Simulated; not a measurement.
# Bands by layer and vacuum level of bilayer YCl

Aim: the bands that angle-resolved photoemission would see on bilayer YCl, and the vacuum level.

Calculated with an electronic-structure code; DFT, LDA, plane-wave PAW, default files, scalar-relativistic, in the first sound run; inputs show where later runs differ.

### 1. Starting point

The structure is trigonal, space group R-3m (No. 166). The conventional cell has a = 3.752 Å, b = 3.752 Å, c = 27.525 Å, α = 90.00°, β = 90.00°, γ = 120.00°. Nearest to Y lie 3 Cl at 2.75 Å. Cl has 3 Y at 2.75 Å nearest. Farther neighbours and most contacts between anions are not listed.

Coordinates:

```
Y Cl
1.0
     1.87615    1.08320    9.17500
    -1.87615    1.08320    9.17500
     0.00000   -2.16639    9.17500
Y Cl
2 2
Direct
  0.78317 0.78317 0.78317
  0.21683 0.21683 0.21683
  0.61170 0.61170 0.61170
  0.38830 0.38830 0.38830
```

### 2. The crystal that the slab is cut from

The crystal itself, as given and without relaxation, is the reference for what the surface changes.

Input file input.yaml:

```yaml
crystal:
  lattice:
    - [1.87615, 1.0831957075, 9.175]
    - [-1.87615, 1.0831957075, 9.175]
    - [0.0, -2.1663914151, 9.175]
  atoms:
    - { symbol: "Y", position: [0.78317, 0.78317, 0.78317] }
    - { symbol: "Y", position: [0.21683, 0.21683, 0.21683] }
    - { symbol: Cl, position: [0.6117, 0.6117, 0.6117] }
    - { symbol: Cl, position: [0.3883, 0.3883, 0.3883] }
kpoints:
  mp_grid: { grid: [8, 8, 8] }
scf:
  occupations: { method: fermi_dirac, width: 0.02 }
  n_extra_bands: 12
hamiltonian:
  xc: lda
  pseudopotentials: { kind: paw }
output:
  forces: true
  stress: true
  efg: { contact_densities: true }
  dos:
    projected: true
    de: 0.05
    e_range: [-30, 12]
    nscf_kmesh: { grid: [12, 12, 12] }
```

Started as:

```bash
$ dft run input.yaml --threads 4 --pin off --max-ram 8192MiB --backend cpu --events-out ev --progress --plain --runs-dir out
```

Numbers of over 12 decimals in the logs are rounded to 6 here.

Output:

```text
basis.fft_grid_basis auto: the FFT boxes are laid along the combinations [[1, 0, -1], [0, 1, -1], [0, 0, 1]] of the cell's own vectors, 3.752, 3.752 and 9.427 Å long. The dense box has 27×27×64 points. Along the cell's own vectors, as sized, it would have 64×64×64, 5.62 times as many. Of the 12 symmetry operations that the crystal satisfies within crystal.symmetry.tolerance (time reversal apart; of a slab, those that [...]
scf.n_extra_bands = 12 over 18 filled bands (N_el = 36.0): the run solves 30 bands
Y: output.efg is read without spin–orbit coupling, which moves field gradients at and beside such atoms by some per cent and up to a factor of two; PAW files take it under magnetization.noncollinear and magnetization.spin_orbit
Engine: dft, aarch64-unknown-linux-gnu
Pseudopotentials: kind: paw
Pseudopotential: Y, paw, valence charge 11, recommended cutoff 420 eV (normal), Y.paw
Pseudopotential: Cl, paw, valence charge 7, recommended cutoff 420 eV (normal), Cl.paw
Functional definition: SPW92
  exchange = slater_x
  correlation = pw_c
Crystal: 4 atoms, lattice volume = 111.875 Å³
Basis set: ecut = 420 eV, 2197 PW (Γ), FFT grids on a1−a3, a2−a3, a3
Bands: 30, of which v1, the nominal top of the filled ones, is band 18 counted from 1 (17 counted from 0)
Symmetry: 12 space group operations
Space group: R-3m (ITA 166), of the structure as read, at distance tolerance 4.8e-5 Å
k-points: 65 of 512
Non-local potential: Y, projectors of the file, l = 0: 3, l = 1: 2, l = 2: 2, l = 3: 1
Non-local potential: Cl, projectors of the file, l = 0: 2, l = 1: 2, l = 2: 2
PAW form: soft (Blöchl's): semilocal exchange-correlation on the pseudo side does not see the compensation charge
PAW frozen core: Y, regenerated for the run's functional, and the local potential with it (the file was generated under x = pbe(κ = 0.804, μ = 0.219515), c = pbe(β = 0.066725))
PAW frozen core: Cl, regenerated for the run's functional, and the local potential with it (the file was generated under x = pbe(κ = 0.804, μ = 0.219515), c = pbe(β = 0.066725))
PAW one-centre angular grid: Y, 590 points (default); XC on 64 Gauss nodes
PAW one-centre angular grid: Cl, 110 points (default); XC on 64 Gauss nodes
Initial density: superposition of atomic densities (neutral atoms: chi_scale 0, normalization atom), corrected by the library's trained network
Initial wavefunctions: pseudopotential atomic-orbital guess
Functional: x = slater, c = lda
SCF iter   1: F=—  HF=-9585.145795 eV  |F-HF|=—  |Δ(HF+E_count)|=         —  Δρ=6.28e-3  dr2=4.06e-2  ethr=1.77e-3  ⟨swp⟩=6.8  Hψ=8348  notcnv=0  defer=123
preconditioner: auto → LDOS  [metal: Δε(μ)=0.004 eV  Ē_g=7.622 eV  σ=0.020 eV  W_gap=0.05  n_scr=30 (ndim 8)  ℏωp=14.0 eV  f_vac=0.037  D(μ)=13.96/eV (n_scr^D=192)  β→1.0]
SCF iter   2: F=—  HF=-9585.136119 eV  |F-HF|=—  |Δ(HF+E_count)|=   9.68e-3  Δρ=1.57e-3  dr2=3.02e-3  ethr=1.13e-4  ⟨swp⟩=2.4  Hψ=3572  notcnv=0  defer=286
SCF iter   3: F=—  HF=-9585.136112 eV  |F-HF|=—  |Δ(HF+E_count)|=   7.57e-6  Δρ=5.62e-4  dr2=9.32e-4  ethr=8.40e-6  ⟨swp⟩=2.6  Hψ=3140  notcnv=0  defer=286
SCF iter   4: F=—  HF=-9585.135924 eV  |F-HF|=—  |Δ(HF+E_count)|=   1.88e-4  Δρ=2.57e-4  dr2=2.32e-4  ethr=2.59e-6  ⟨swp⟩=2.2  Hψ=2269  notcnv=0  defer=286
SCF iter   5: F=—  HF=-9585.135896 eV  |F-HF|=—  |Δ(HF+E_count)|=   2.78e-5  Δρ=1.45e-4  dr2=1.26e-4  ethr=6.44e-7  ⟨swp⟩=1.0  Hψ=1664  notcnv=0  defer=286
SCF iter   6: F=—  HF=-9585.135877 eV  |F-HF|=—  |Δ(HF+E_count)|=   1.90e-5  Δρ=6.25e-5  dr2=1.42e-5  ethr=3.50e-7  ⟨swp⟩=2.4  Hψ=2150  notcnv=0  defer=286
SCF iter   7: F=—  HF=-9585.135874 eV  |F-HF|=—  |Δ(HF+E_count)|=   3.54e-6  Δρ=1.43e-5  dr2=5.71e-7  ethr=3.95e-8  ⟨swp⟩=2.2  Hψ=1933  notcnv=0  defer=286
SCF iter   8: F=-9585.135874 eV  HF=-9585.135874 eV  |F-HF|=1.19e-8  |Δ(HF+E_count)|=   4.78e-8  Δρ=4.50e-6  dr2=2.58e-8  ethr=2.78e-10  ⟨swp⟩=10.8  Hψ=9270  notcnv=0
SCF 1 converged in 8 iterations: F = -9585.135874 eV  dr2 = 2.58e-8
  greatest PAW one-centre occupation: 0.992 electrons in one spin orbital (limit 2), on the Y atom at site 1 (counted from 0), in its partial waves of l = 0
NSCF: frozen V_eff on 189 k-points
SCF converged after 8 iterations
Free energy (F): -9585.135874 eV
Harris-Foulkes:  -9585.135874 eV  (|F-HF|=1.19e-8)
Internal energy: -9585.116906 eV  (E = F + TS)
E sigma→0 (E₀):  -9585.126390 eV
Entropy (-TS):   -0.018968 eV (-4.742 meV/atom)
Fermi energy:    7.239341 eV
--- Per-component energies (eV) ---
  E_band       = -308.257989
  E_kinetic    = 932.372194
  E_local      = -1938.943056  (includes V_loc(G=0)·N_el)
  E_nonlocal   = 167.865108
  E_hartree    = 639.555579
  E_xc         = -554.698171
  E_vxc        = -639.268546  (∫ρ·V_xc dr)
  E_paw        = -6699.073640  (= ΣΔE_a)
  E_vpaw       = -109.395708  (= ΣTr[D̂ρ^β])
  E_aug_tail   = 0.000203  (compensation charges beyond the density's cutoff)
  E_ewald      = -2133.235279
  E_core_change = 1.040155  (= ΣΔE_core)
  E_smearing   = -0.018968  (= −TS)
  E_closure    = -0.000000  (closes the sum)
  Σ components = -9585.135874   (vs F -9585.135874, Δ=0.00e0)
--- Forces (eV/Å), atoms counted from 1 ---
  atom   1  Y      0.00000000     0.00000000    -0.19558071
  atom   2  Y      0.00000000    -0.00000000     0.19558071
  atom   3  Cl     0.00000000     0.00000000    -0.12441025
  atom   4  Cl     0.00000000    -0.00000000     0.12441025
  max |Σ_I F_I| component: 4.16e-17 eV/Å
--- Stress (GPa, compression-positive) ---
       -3.319623       0.000000       0.000000
        0.000000      -3.319623      -0.000000
        0.000000      -0.000000      -1.106286
  P = ⅓ Tr σ = -2.5818 GPa (-25.818 kbar)
--- PAW observables at the nuclei: V_zz in 10²¹ V/m², potentials from the cell's mean, atoms counted from 1 ---
  atom   1  Y  V_zz =    -3.720516   η = 0.0000   by run symmetry: allowed
            electrostatic potential = -5712.365358 V   contact ρ = 441931.956486 e/Å³
  atom   2  Y  V_zz =    -3.720516   η = 0.0000   by run symmetry: allowed
            electrostatic potential = -5712.365358 V   contact ρ = 441931.956486 e/Å³
  atom   3  Cl V_zz =    -0.709531   η = 0.0000   by run symmetry: allowed
            electrostatic potential = -1775.920422 V   contact ρ = 23905.789962 e/Å³
  atom   4  Cl V_zz =    -0.709531   η = 0.0000   by run symmetry: allowed
            electrostatic potential = -1775.920422 V   contact ρ = 23905.789962 e/Å³
--- Band table (eV; the first three rows and the last of 65) ---
  k-point 0: bands = [... 14 lower, 3.1431, 3.1431, 5.2095, 7.3102, 8.9417, 8.9417, 9.2054, 9.5074, ... 8 higher]
  k-point 1: bands = [... 14 lower, 2.9730, 3.1110, 5.4813, 7.2354, 8.4870, 9.0270, 9.2543, 9.5956, ... 8 higher]
  k-point 2: bands = [... 14 lower, 2.8589, 3.0181, 5.9122, 7.1496, 7.7867, 8.9197, 9.3003, 9.9917, ... 8 higher]
  k-point 64: bands = [... 14 lower, 3.1134, 3.1134, 5.6180, 6.9870, 8.9036, 8.9036, 9.0863, 9.5632, ... 8 higher]
```

Elapsed: 8.5 s, on 4 threads of Arm Neoverse V1, shared host; peak memory 0.56 GiB.

The column dr2 measures how far the density is from self-consistency, as an energy; F and HF (Harris–Foulkes) agree once it is small.

This step gave:

```
free energy                                    : -9585.1359 eV
energy at zero smearing                        : -9585.1264 eV
smearing term TS                               : 0.01897 eV
Fermi energy                                   : 7.239 eV
symmetry operations                            : 12
pressure                                       : -2.582 GPa
zero of energy                                 : Fermi level
share of occupied states in no projected shell : 0.0072 of the occupied states in the window
DOS at the Fermi level                         : 12.90 states/eV/cell
```

The spectra weight each projected shell by its atomic cross section (Dirac–Hartree–Slater) and angular factor, for linear light with the analyser at 54.7° from the polarisation. Broadening, on top of any smearing of the DOS itself: a Gaussian of 0.1 eV and a Lorentzian of 0.1 eV plus 0.03 times the binding energy (full widths), Fermi edge at 300 K. Curves are cut 10 eV under the photon energy, above any shell that the free atom's threshold puts out of reach, or at the lower edge of the window: 11.2 eV at 21.2 eV, 24.4 eV at 100 eV, 24.4 eV at 150 eV, 24.4 eV at 1486.7 eV and 24.4 eV at 5414.7 eV. Dipole terms alone, which is rough above 3 keV; no background, satellites or final-state effects.

How the area divides among the shells (%):

| shell | 21.2 eV | 100 eV | 150 eV | 1486.7 eV | 5414.7 eV |
| --- | --- | --- | --- | --- | --- |
| Y 5s | 0.1 | 0.6 | 0.6 | 0.8 | 1.6 |
| Y 4p | 0.0 | 24.4 | 29.7 | 69.3 | 76.6 |
| Y 4d | 34.6 | 3.8 | 7.8 | 4.6 | 1.4 |
| Cl 3s | 0.0 | 16.6 | 14.4 | 13.3 | 15.8 |
| Cl 3p | 65.2 | 54.5 | 47.4 | 11.9 | 4.5 |

Cross sections used, in Mb an electron:

| shell | 21.2 eV | 100 eV | 150 eV | 1486.7 eV | 5414.7 eV |
| --- | --- | --- | --- | --- | --- |
| Y 5s | 0.034 | 0.014 | 0.0081 | 2.0e-4 | 1.6e-5 |
| Y 4p | - | 0.062 | 0.051 | 0.0021 | 8.9e-5 |
| Y 4d | 4.2 | 0.028 | 0.040 | 4.0e-4 | 4.7e-6 |
| Cl 3s | - | 0.13 | 0.079 | 0.0012 | 5.8e-5 |
| Cl 3p | 2.7 | 0.15 | 0.088 | 3.8e-4 | 5.6e-6 |

At the Fermi level the DOS is 12.90 states/eV a cell, and on the broadened curves Y 4d holds 84 % of the total there.

(Continued in part 2 of 4.)

[Logs are printed without paths, hosts, clocks, repeated set-up lines and the standing remarks that a program may print on its own settings, such as how far it seeks lower states.]

[Hosts, paths, dates, database ids (printed as entryN), source tags and the programs' standing remarks are cut or masked in the printed files.]

[Maps of the electrostatic potential energy from the program leave out the sawtooth potential of an applied field or a dipole correction, so their vacuum need not be flat; work functions include it.]
